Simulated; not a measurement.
```
! title: How KF (Carobbiite, Fm-3m) expands on warming
! method: DFT RPBE, scalar-relativistic, plane waves, PAW
! program: unnamed code
! settings of one run: cutoff 487.2 eV, 8×8×8 k-mesh, fixed occupations, highest temperature 800 K, 4×4×4 q-mesh
! cost: 6 runs, 13 min in all on 4 threads of Arm Neoverse V1, shared host (the runs of this entry)
! notes: The program’s warnings: thermal expansion settings.
! settings of these figures: RPBE, 487.2 eV, k 8×8×8, q 4×4×4
! volume expansion coefficient at 298 K: 198.9 1e-6/K
! C_P at 298 K: 26.81 J/mol-atom/K
! entropy at 298 K: 39.51 J/mol-atom/K
! isothermal bulk modulus at 298 K: 16.58 GPa
! Grüneisen parameter at 298 K: 1.888
! volume at 298 K: 22.92 Å³/atom
! principal linear expansion coefficients at 298 K: 66.29, 66.29, 66.29 1e-6/K
CELL_PARAMETERS angstrom
0.00000 2.79190 2.79190
2.79190 0.00000 2.79190
2.79190 2.79190 0.00000
ATOMIC_POSITIONS crystal
K 0.00000 0.00000 0.00000
F 0.50000 0.50000 0.50000
```

[Logs are printed without paths, hosts, clocks, repeated set-up lines and the standing remarks that a program may print on its own settings, such as how far it seeks lower states.]

[Hosts, paths, dates, database ids (printed as entryN), source tags and the programs' standing remarks are cut or masked in the printed files.]

[A step with changed settings may run another functional than the one named; its input shows which.]
